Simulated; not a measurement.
**Angle-resolved view of the (100) face of hcp Sc (8-atom slab)**

How far below the vacuum do the levels of the (100) face of hcp Sc (8-atom slab) lie, and where along the normal do they sit?

Method: DFT, PBE, plane-wave PAW, default files, scalar-relativistic.

This is a report of a sequence of runs, with most program output left out.

## 1. The starting structure

It takes space group P6_3/mmc (No. 194, hexagonal). Conventional cell: a = 3.309 Å, b = 3.309 Å, c = 5.273 Å, α = 90.00°, β = 90.00°, γ = 120.00°. Sc has 12 Sc at 3.26 to 3.31 Å nearest.

## 2. The crystal that the slab is cut from

The crystal itself, as given and without relaxation, is the reference for what the surface changes.

Contents of input.yaml:

```yaml
crystal:
  lattice:
    - [3.309, 0.0, 0.0]
    - [-1.6545, 2.8656780611, 0.0]
    - [0.0, 0.0, 5.2733]
  atoms:
    - { symbol: Sc, position: [0.6666666667, 0.3333333333, 0.75] }
    - { symbol: Sc, position: [0.3333333333, 0.6666666667, 0.25] }
kpoints:
  mp_grid: { grid: [12, 12, 8] }
scf:
  occupations: { method: fermi_dirac, width: 0.05 }
  n_extra_bands: 12
hamiltonian:
  xc: pbe
  pseudopotentials: { kind: paw }
output:
  forces: true
  stress: true
  efg: { contact_densities: true }
  dos:
    projected: true
    de: 0.05
    e_range: [-30, 12]
    nscf_kmesh: { grid: [18, 18, 10] }
```

Command:

```console
$ dft run input.yaml --threads 4 --pin off --max-ram 8192MiB --backend cpu --events-out ev --progress --plain --runs-dir out
```

It took 2.8 s on 4 threads of AMD EPYC 7B13 (Zen 3), shared host; peak memory 0.49 GiB.

Numbers from this step:

* free energy: -4271.6293 eV
* energy at zero smearing: -4271.6117 eV
* smearing term TS: 0.03512 eV
* Fermi energy: 9.098 eV
* symmetry operations: 24
* pressure: -0.7120 GPa
* zero of energy: Fermi level
* share of occupied states in no projected shell: 0.0152 of the occupied states in the window
* DOS at the Fermi level: 4.652 states/eV/cell

The DOS has structure finer than the step of the table below, so its rows give means over 2 eV, whole bins alone (the curve runs from -29.7 to 7.08 eV). Peaks (eV: height): total -27.9: 46.1, 3.8: 9.00; Sc 3d 0.1: 4.38, 1.2: 5.37, 1.9: 5.22, 3.8: 8.69; Sc 4s -28.1: 0.198, -1.6: 0.724, 1.1: 0.240, 5.4: 0.359; Sc 4p* 0.1: 0.699, 1.2: 0.664, 5.4: 0.541; Sc 3p -27.9: 46.1.

* holds the states left over by the projection beside any projected weight of its own. Table of DOS by E, zero at the Fermi level; means over each step; values in states/eV/cell:

| E (eV) | total | Sc 3d | Sc 4s | Sc 4p* | Sc 3p |
| --- | --- | --- | --- | --- | --- |
| -28 | 6.00 | 0.0177 | 0.0181 | 0 | 5.96 |
| -26 | 0 | 0 | 0 | 0 | 0 |
| -24 | 0 | 0 | 0 | 0 | 0 |
| -22 | 0 | 0 | 0 | 0 | 0 |
| -20 | 0 | 0 | 0 | 0 | 0 |
| -18 | 0 | 0 | 0 | 0 | 0 |
| -16 | 0 | 0 | 0 | 0 | 0 |
| -14 | 0 | 0 | 0 | 0 | 0 |
| -12 | 0 | 0 | 0 | 0 | 0 |
| -10 | 0 | 0 | 0 | 0 | 0 |
| -8 | 0 | 0 | 0 | 0 | 0 |
| -6 | 0.00238 | 0 | 0.00238 | 6.2e-6 | 0 |
| -4 | 0.316 | 0.0159 | 0.294 | 0.00590 | 0 |
| -2 | 1.17 | 0.575 | 0.550 | 0.0409 | 0 |
| 0 | 2.89 | 2.51 | 0.138 | 0.243 | 0 |
| 2 | 3.77 | 3.55 | 0.0743 | 0.148 | 0 |
| 4 | 3.43 | 3.00 | 0.225 | 0.205 | 0 |
| 6 | 0.662 | 0.136 | 0.197 | 0.329 | 0 |

The spectra weight each projected shell by its atomic cross section (Dirac–Hartree–Slater) and angular factor, for unpolarised light with the analyser at 90° from the beam. Broadening, on top of any smearing of the DOS itself: a Gaussian of 0.15 eV and a Lorentzian of 0.05 eV plus 0 times the binding energy (full widths), Fermi edge at 300 K. Curves are cut 10 eV under the photon energy, above any shell that the free atom's threshold puts out of reach, or at the lower edge of the window: 11.2 eV at 21.2 eV, 29.8 eV at 100 eV, 29.8 eV at 1486.7 eV, 29.8 eV at 2984.3 eV and 29.8 eV at 8047.8 eV. Dipole terms alone, which is rough above 3 keV; no background, satellites or final-state effects.

Share of each shell in the spectrum's area (%), by photon energy:

| shell | 21.2 eV | 100 eV | 1486.7 eV | 2984.3 eV | 8047.8 eV |
| --- | --- | --- | --- | --- | --- |
| Sc 4s | 1.9 | 1.2 | 2.4 | 4.3 | 10.4 |
| Sc 3p | 0.0 | 65.4 | 96.5 | 95.2 | 89.3 |
| Sc 3d | 98.0 | 33.3 | 1.1 | 0.5 | 0.2 |

At the Fermi level the DOS is 4.65 states/eV a cell.

## 3. Relaxing the atoms

System of this step: Sc. The cell holds 8 atoms: 8 Sc. Its edges and angles: a = 3.309 Å, b = 5.273 Å, c = 23.552 Å, α = 90.0°, β = 90.0°, γ = 90.0°. It derives from Sc. How the cell was made: stoichiometric; both faces alike. Regions: L1, 1 atom (1 Sc); L2, 1 atom (1 Sc); L3, 1 atom (1 Sc); mid, 2 atoms (2 Sc); rest, 3 atoms (3 Sc). Vacuum lies along c.

Levels and vacuum steps follow bond lengths, so the atoms are relaxed first. 3 atoms are held to stand for the bulk.

Contents of input.yaml:

```yaml
crystal:
  lattice:
    - [3.309, 0.0, 0.0]
    - [0.0, 5.2733, 0.0]
    - [0.0, 0.0, 23.5522602037]
  atoms:
    - { symbol: Sc, position: [0.25, 0.25, 0.70278861] }
    - { symbol: Sc, position: [0.75, 0.75, 0.662230888] }
    - { symbol: Sc, position: [0.75, 0.25, 0.581115444] }
    - { symbol: Sc, position: [0.25, 0.75, 0.540557722] }
    - { symbol: Sc, position: [0.25, 0.25, 0.459442278] }
    - { symbol: Sc, position: [0.75, 0.75, 0.418884556] }
    - { symbol: Sc, position: [0.75, 0.25, 0.337769112] }
    - { symbol: Sc, position: [0.25, 0.75, 0.29721139] }
kpoints:
  mp_grid: { grid: [10, 6, 1] }
scf:
  occupations: { method: fermi_dirac, width: 0.05 }
  n_extra_bands: 8
hamiltonian:
  xc: pbe
  pseudopotentials: { kind: paw }
output:
  forces: true
  write_potential: true
  volumetric_format: []
relax:
  f_tol: 0.03
  max_steps: 45
  constraints: [{ sites: [3, 4, 5] }]
```

The job ended after 30 s (4 threads; peak memory 1.1 GiB; 1.9 min of CPU time).

Relaxation path:

| step | energy less that of the first step (eV) | largest force component (eV/Å) |
| --- | --- | --- |
| 1 | 0.0000 | 0.4590 |
| 2 | -0.0896 | 0.0893 |
| 3 | -0.0944 | 0.0113 |

The atoms that moved most (Å):

| atom | dx | dy | dz | length |
| --- | --- | --- | --- | --- |
| Sc8 | 0.000 | 0.000 | 0.143 | 0.143 |
| Sc7 | 0.000 | 0.000 | 0.143 | 0.143 |
| Sc2 | 0.000 | 0.000 | -0.122 | 0.122 |
| Sc1 | 0.000 | 0.000 | -0.096 | 0.096 |
| Sc3 | 0.000 | 0.000 | 0.055 | 0.055 |

Final coordinates:

```cif
data_structure
_symmetry_space_group_name_H-M 'P 1'
_symmetry_Int_Tables_number 1
_cell_length_a 3.3090
_cell_length_b 5.2733
_cell_length_c 23.5523
_cell_angle_alpha 90.000
_cell_angle_beta 90.000
_cell_angle_gamma 90.000
_cell_volume 410.97
loop_
_atom_site_label
_atom_site_type_symbol
_atom_site_fract_x
_atom_site_fract_y
_atom_site_fract_z
_atom_site_occupancy
Sc1 Sc 0.25000 0.25000 0.69871 1
Sc2 Sc 0.75000 0.75000 0.65703 1
Sc3 Sc 0.75000 0.25000 0.58344 1
Sc4 Sc 0.25000 0.75000 0.54056 1
Sc5 Sc 0.25000 0.25000 0.45944 1
Sc6 Sc 0.75000 0.75000 0.41888 1
Sc7 Sc 0.75000 0.25000 0.34383 1
Sc8 Sc 0.25000 0.75000 0.30330 1
```

Numbers from this step:

```
free energy               : -17083.9031 eV
energy at zero smearing   : -17083.8339 eV
smearing term TS          : 0.1383 eV
Fermi energy              : 2.736 eV
symmetry operations       : 4
work function, upper face : 3.520 eV
work function, lower face : 3.520 eV
```

The relaxation ends 12 meV an atom lower, with a largest force component of 0.011 eV/Å on the free atoms.

## 4. Bands by layer

The main run: bands along the zone's path, each state's share in the top and middle regions, the DOS and the planar potential.

Contents of input.yaml:

```yaml
crystal:
  lattice:
    - [3.309, 0.0, 0.0]
    - [0.0, 5.2733, 0.0]
    - [0.0, 0.0, 23.5522602037]
  atoms:
    - { symbol: Sc, position: [0.25, 0.25, 0.6987093222] }
    - { symbol: Sc, position: [0.75, 0.75, 0.6570338679] }
    - { symbol: Sc, position: [0.75, 0.25, 0.5834394291] }
    - { symbol: Sc, position: [0.25, 0.75, 0.540557722] }
    - { symbol: Sc, position: [0.25, 0.25, 0.459442278] }
    - { symbol: Sc, position: [0.75, 0.75, 0.418884556] }
    - { symbol: Sc, position: [0.75, 0.25, 0.3438349894] }
    - { symbol: Sc, position: [0.25, 0.75, 0.3032953721] }
kpoints:
  mp_grid: { grid: [12, 8, 1] }
scf:
  occupations: { method: fermi_dirac, width: 0.05 }
  n_extra_bands: 13
hamiltonian:
  xc: pbe
  pseudopotentials: { kind: paw }
output:
  forces: true
  write_potential: true
  volumetric_format: []
  efg: { contact_densities: true }
  dos:
    projected: true
    de: 0.05
    e_range: [-30, 12]
    method: { smearing: { sigma: 0.15, scheme: gaussian } }
  eigenstates:
    kpoints:
      - [0.5, 0.0, 0.0]
      - [0.46428571, 0.0, 0.0]
      - [0.42857143, 0.0, 0.0]
      - [0.39285714, 0.0, 0.0]
      - [0.35714286, 0.0, 0.0]
      - [0.32142857, 0.0, 0.0]
      # [... 40 more points ...]
      - [0.5, 0.1, 0.0]
      - [0.5, 0.05, 0.0]
    e_range: [-8.0, 4.0]
    unfold:
      supercell_matrix: [[1, 0, 0], [0, 1, 0], [0, 0, 1]]
      layers:
        axis: 3
        edges: [0.13346, 0.38136, 0.422529, 0.579476, 0.620236, 0.868544]
```

Elapsed: 43 s, on 4 threads; peak memory 1.6 GiB; 2.8 min of CPU time.

Numbers from this step:

```
free energy                                    : -17083.8989 eV
energy at zero smearing                        : -17083.8272 eV
smearing term TS                               : 0.1434 eV
Fermi energy                                   : 2.734 eV
share of occupied states in no projected shell : 0.0151 of the occupied states in the window
DOS at the Fermi level                         : 17.43 states/eV/cell
work function, upper face                      : 3.523 eV
work function, lower face                      : 3.523 eV
```

A(k,E), total over k along the path and E. Zero: Fermi level.

Ten even steps from '0' (0.0 eV⁻¹) to '9' (12.6 eV⁻¹), each cell a mean:
```
455554555566777678866688887544
333346533334567789998767643333
234553233333344445788987665332
777666544444443333345444578987
899976554431100000133321124688
443222233333100001212355554444
221011112212222232232357654322
311101110012222222113410112333
011010011111122211222100000000
001101000000122222220000000000
001100111111012112100000000000
000111000000011220000000000000
000010100001110000000000000000
000001011110100000000000000000
000000111111000000000000000000
000000000000000000000000000000
000000000000000000000000000000
000000000000000000000000000000
000000000000000000000000000000
000000000000000000000000000000
000000000000000000000000000000
000000000000000000000000000000
```
Columns: k along the path (Å⁻¹) from 0 to 3.09 (not evenly spaced); rows upwards: E (eV) from -7.7 to 1.19.

A(k,E), top over k along the path and E. Zero: Fermi level.

Values in eV⁻¹, 12 rows by 16 columns, each cell a mean:
```
1.31 1.66 1.88 2.38 2.16 2.33 2.79 2.95 2.98 3.25 3.15 2.98 3.10 2.45 1.51 1.20
2.17 2.27 2.30 1.45 1.35 1.23 1.25 1.50 1.58 2.08 2.34 2.35 2.10 2.48 2.64 2.29
2.49 2.31 1.85 1.61 1.33 1.18 0.76 0.45 0.37 0.43 0.99 1.05 0.95 1.12 1.64 2.33
0.80 0.45 0.42 0.43 0.61 0.72 0.81 0.66 0.63 0.90 0.85 1.29 1.65 1.55 1.29 1.00
0.38 0.39 0.33 0.27 0.33 0.37 0.62 0.85 0.83 0.80 0.84 0.39 0.11 0.12 0.19 0.27
0.06 0.32 0.32 0.40 0.35 0.38 0.45 0.68 0.84 0.67 0.22 0.05 0.04 0.04 0.04 0.04
0.02 0.08 0.35 0.32 0.19 0.21 0.40 0.37 0.31 0.09 0.03 0.02 0.02 0.02 0.02 0.02
0.01 0.02 0.10 0.29 0.41 0.40 0.23 0.07 0.03 0.02 0.02 0.01 0.01 0.01 0.01 0.01
0.01 0.01 0.02 0.05 0.15 0.12 0.03 0.02 0.01 0.01 0.01 0.01 0.01 0.01 0.01 0.01
0.01 0.01 0.01 0.01 0.02 0.01 0.01 0.01 0.01 0.01 0.01 0.01 0.01 0.01 0.01 0.01
0.01 0.01 0.01 0.01 0.01 0.01 0.01 0.01 0.01 0.01 0.01 0.01 0.01 0.00 0.01 0.01
0.00 0.00 0.00 0.01 0.01 0.01 0.01 0.01 0.01 0.00 0.00 0.00 0.00 0.00 0.00 0.00
```
Columns: k along the path (Å⁻¹) from 0 to 3.09 (not evenly spaced); rows upwards: E (eV) from -7.7 to 1.19.

A(k,E), middle over k along the path and E. Zero: Fermi level.

Ten even steps from '_' (0.00 eV⁻¹) to '@' (4.86 eV⁻¹), each cell a mean:
```
++++++++==----::::::::----++++++++****++++++++****####++++++
....__....::::::......::::--==++****##**====--==--::........
......::::::::::::::::--========++++**##@@@@@@%%**==::......
++++++++****==------------::..........::----====++####**++++
@@%%@@%%**++====----::..______________::::::..__..::==##%%@@
----::::::::::::::::--::..________..::....::----------::::--
::::..__......::::::....::::::::::::::::::::++####++==::::..
--..__..____....____..::..::::::::::....::==::__....::--====
__..____..______..................__..::--..________________
____..____..____________..::..__....::--____________________
____..________..........__........--::______________________
______..____________________::--::__________________________
________..________________....______________________________
__________..____________..__________________________________
____________............____________________________________
____________________________________________________________
____________________________________________________________
____________________________________________________________
____________________________________________________________
____________________________________________________________
____________________________________________________________
____________________________________________________________
```
Columns: k along the path (Å⁻¹) from 0 to 3.09 (not evenly spaced); rows upwards: E (eV) from -7.7 to 1.19.

Peaks of A(k,E) at the labelled points: for each region the eleven nearest the zero at most, each over 6 % of that point's highest, and the highest may be left out; weight and spread sum the levels within three half widths or 0.3 eV, so near peaks share levels. Peaks of the spectral function, the first 40 of 87 rows:

| point | weight on | E (eV) | A (1/eV) | weight near the peak | rms spread of levels (eV) |
| --- | --- | --- | --- | --- | --- |
| X | total | -1.76 | 7.667 | 3 | 0.074 |
| X | total | -1.12 | 4.982 | 2 | 0.134 |
| X | total | -0.72 | 12.33 | 7 | 0.157 |
| X | total | -0.4 | 13.11 | 6 | 0.112 |
| X | total | -0.06 | 8.572 | 5 | 0.129 |
| X | total | 0.48 | 7.249 | 2 | 0.008 |
| X | top | -1.74 | 1.252 | 0.547 | 0.077 |
| X | top | -1.62 | 1.271 | 0.547 | 0.077 |
| X | top | -1.12 | 1.334 | 0.6 | 0.134 |
| X | top | -0.8 | 2.658 | 0.944 | 0.069 |
| X | top | -0.38 | 3.56 | 1.442 | 0.081 |
| X | top | -0.3 | 3.566 | 2.395 | 0.167 |
| X | top | -0.04 | 3.523 | 1.525 | 0.111 |
| X | top | 0.5 | 3.179 | 0.928 | 0.006 |
| X | middle | -1.76 | 3.597 | 1.258 | 0.06 |
| X | middle | -0.7 | 4.892 | 2.695 | 0.132 |
| X | middle | -0.6 | 4.953 | 3.038 | 0.152 |
| X | middle | -0.42 | 4.303 | 3.244 | 0.166 |
| X | middle | 0.48 | 0.611 | 0.101 | 0.008 |
| Γ | total | -2.14 | 3.434 | 1 | 0 |
| Γ | total | -1.46 | 3.776 | 1 | 0 |
| Γ | total | -1.08 | 4.528 | 2 | 0.111 |
| Γ | total | -0.86 | 5.403 | 4 | 0.19 |
| Γ | total | -0.66 | 6.414 | 4 | 0.184 |
| Γ | total | -0.36 | 5.442 | 3 | 0.173 |
| Γ | total | -0.02 | 6.641 | 3 | 0.101 |
| Γ | total | 0.44 | 4.612 | 2 | 0.145 |
| Γ | total | 0.72 | 5.158 | 3 | 0.219 |
| Γ | total | 1.02 | 9.142 | 4 | 0.145 |
| Γ | top | -2.14 | 0.794 | 0.23 | 0 |
| Γ | top | -1.46 | 0.627 | 0.141 | 0 |
| Γ | top | -1.08 | 1.48 | 0.532 | 0.1 |
| Γ | top | -0.7 | 1.657 | 0.62 | 0.096 |
| Γ | top | -0.36 | 1.53 | 0.728 | 0.153 |
| Γ | top | -0.14 | 1.772 | 1.062 | 0.156 |
| Γ | top | -0.04 | 1.844 | 0.761 | 0.092 |
| Γ | top | 0.44 | 1.567 | 0.693 | 0.144 |
| Γ | top | 0.74 | 1.761 | 1.217 | 0.127 |
| Γ | top | 1.02 | 3.606 | 1.494 | 0.136 |
| Γ | middle | -2.14 | 1.198 | 0.35 | 0 |

The DOS has structure finer than the step of the table below, so its rows give means over 1 eV, whole bins alone (the curve runs from -30.0 to 0.925 eV). Peaks (eV: height): total -28.6: 36.4, -28.0: 73.8, -0.2: 18.8; Sc 3d -0.2: 15.8; Sc 4s -2.6: 2.45, -2.1: 2.85, -1.7: 2.83, -0.2: 1.34; Sc 4p* -0.1: 1.83, 0.5: 1.51; Sc 3p -28.6: 36.2, -28.0: 73.4.

* holds the states left over by the projection beside any projected weight of its own. DOS against E, zero at the Fermi level; means over each step; values in states/eV/cell:

| E (eV) | total | Sc 3d | Sc 4s | Sc 4p* | Sc 3p |
| --- | --- | --- | --- | --- | --- |
| -29 | 7.53 | 0.0192 | 0.0213 | 0 | 7.49 |
| -28 | 40.4 | 0.116 | 0.113 | 0 | 40.2 |
| -27 | 0.0273 | 4.3e-5 | 2.4e-5 | 0 | 0.0272 |
| -26 | 0 | 0 | 0 | 0 | 0 |
| -25 | 0 | 0 | 0 | 0 | 0 |
| -24 | 0 | 0 | 0 | 0 | 0 |
| -23 | 0 | 0 | 0 | 0 | 0 |
| -22 | 0 | 0 | 0 | 0 | 0 |
| -21 | 0 | 0 | 0 | 0 | 0 |
| -20 | 0 | 0 | 0 | 0 | 0 |
| -19 | 0 | 0 | 0 | 0 | 0 |
| -18 | 0 | 0 | 0 | 0 | 0 |
| -17 | 0 | 0 | 0 | 0 | 0 |
| -16 | 0 | 0 | 0 | 0 | 0 |
| -15 | 0 | 0 | 0 | 0 | 0 |
| -14 | 0 | 0 | 0 | 0 | 0 |
| -13 | 0 | 0 | 0 | 0 | 0 |
| -12 | 0 | 0 | 0 | 0 | 0 |
| -11 | 0 | 0 | 0 | 0 | 0 |
| -10 | 0 | 0 | 0 | 0 | 0 |
| -9 | 0 | 0 | 0 | 0 | 0 |
| -8 | 0 | 0 | 0 | 0 | 0 |
| -7 | 0 | 0 | 0 | 0 | 0 |
| -6 | 0 | 0 | 0 | 0 | 0 |
| -5 | 0.230 | 8.1e-4 | 0.227 | 0.00180 | 0 |
| -4 | 1.15 | 0.0319 | 1.10 | 0.0197 | 0 |
| -3 | 2.20 | 0.264 | 1.87 | 0.0574 | 0 |
| -2 | 4.20 | 1.61 | 2.44 | 0.141 | 0 |
| -1 | 8.22 | 6.18 | 1.67 | 0.372 | 0 |
| 0 | 14.8 | 12.6 | 0.822 | 1.35 | 0 |

Simulated valence spectra by photon energy, shown to 13 eV, since a deeper line would dwarf them at some energies; the 100 % can be that line's tail at the edge; this run's widths, added to any smearing of the DOS itself: Gaussian 0.15 eV, Lorentzian 0.05 eV plus 0.03 an eV of depth. Intensity against binding energy, zero at the Fermi level; values in % of the maximum within 13 eV:

| binding energy (eV) | 21.2 eV | 150 eV | 400 eV | 1486.7 eV | 5950 eV |
| --- | --- | --- | --- | --- | --- |
| -1 | 0.489 | 0.578 | 0.894 | 1.97 | 1.15 |
| 0 | 53.7 | 53.7 | 53.7 | 53.0 | 26.3 |
| 1 | 44.3 | 44.4 | 48.4 | 76.3 | 72.1 |
| 2 | 11.4 | 12.5 | 19.2 | 71.5 | 96.0 |
| 3 | 2.61 | 3.59 | 8.63 | 48.0 | 68.6 |
| 4 | 0.824 | 1.52 | 4.97 | 31.3 | 44.9 |
| 5 | 0.161 | 0.387 | 1.33 | 6.70 | 7.88 |
| 6 | 0.0591 | 0.218 | 0.763 | 2.62 | 1.56 |
| 7 | 0.0384 | 0.207 | 0.773 | 2.55 | 1.24 |
| 8 | 0.0274 | 0.212 | 0.822 | 2.68 | 1.18 |
| 9 | 0.0206 | 0.224 | 0.894 | 2.90 | 1.21 |
| 10 | 0.0162 | 0.241 | 0.983 | 3.18 | 1.29 |
| 11 | 0.0130 | 0.265 | 1.09 | 3.53 | 1.41 |
| 12 | - | 0.294 | 1.23 | 3.96 | 1.56 |

Maxima picked by a test of local sharpness, so broad peaks and shoulders can be missing; peaks within 0.45 eV of a curve's cut are left out. Valence peaks, by row:

| photon energy (eV) | binding energy (eV) | height (% of the maximum within 13 eV) | main shell | its share (%) |
| --- | --- | --- | --- | --- |
| 21.2 | 0.2 | 100 | Sc 3d | 99.36 |
| 150 | 28.1 | 284.8 | Sc 3p | 99.79 |
| 150 | 0.2 | 100 | Sc 3d | 98.29 |
| 400 | 28.1 | 1227 | Sc 3p | 99.94 |
| 400 | 0.2 | 100 | Sc 3d | 93.44 |
| 1487 | 28.1 | 3974 | Sc 3p | 99.94 |
| 1487 | 3.8 | 34.34 | Sc 4s | 93.69 |
| 1487 | 3.05 | 48.43 | Sc 4s | 93.76 |
| 1487 | 2.55 | 59.01 | Sc 4s | 92.43 |
| 1487 | 1.65 | 79.48 | Sc 4s | 81.15 |
| 1487 | 1 | 76.68 | Sc 4s | 59.58 |
| 1487 | 0.2 | 100 | Sc 3d | 62.82 |
| 5950 | 28.1 | 1517 | Sc 3p | 99.81 |
| 5950 | 3.8 | 49.31 | Sc 4s | 98.51 |
| 5950 | 3.05 | 69.33 | Sc 4s | 98.82 |
| 5950 | 2.55 | 83.26 | Sc 4s | 98.83 |
| 5950 | 2 | 96.68 | Sc 4s | 98.53 |
| 5950 | 1.7 | 100 | Sc 4s | 98.06 |
| 5950 | 0.2 | 52.81 | Sc 4s | 83.54 |

The planar mean, electrostatic potential oscillates, so the rows of the table below give means over windows of 1 Å about each position, cut where the curve ends. Its maxima inside the range that stand out by 2 % of the span (Å: eV): 9.0: -1.53, 11.8: -0.918, 14.6: -1.75. Its minima: 7.4: -8.68, 10.5: -8.35, 13.0: -7.92, 16.2: -8.48.

From the Fermi level. Planar mean, electrostatic potential against z; means over each step:

| z (Å) | planar mean, electrostatic potential (eV) |
| --- | --- |
| 0 | 3.52 |
| 1 | 3.52 |
| 2 | 3.53 |
| 3 | 3.52 |
| 4 | 3.48 |
| 5 | 3.17 |
| 6 | 1.08 |
| 7 | -6.39 |
| 8 | -7.43 |
| 9 | -2.63 |
| 10 | -7.45 |
| 11 | -5.89 |
| 12 | -2.37 |
| 13 | -7.54 |
| 14 | -5.26 |
| 15 | -4.06 |
| 16 | -8.20 |
| 17 | -3.08 |
| 18 | 2.39 |
| 19 | 3.35 |
| 20 | 3.50 |
| 21 | 3.52 |
| 22 | 3.52 |
| 23 | 3.52 |

(Part 1 of 2 ends here.)

[Logs are printed without paths, hosts, clocks, repeated set-up lines and the standing remarks that a program may print on its own settings, such as how far it seeks lower states.]

[Hosts, paths, dates, database ids (printed as entryN), source tags and the programs' standing remarks are cut or masked in the printed files.]

[Maps of the electrostatic potential energy from the program leave out the sawtooth potential of an applied field or a dipole correction, so their vacuum need not be flat; work functions include it.]
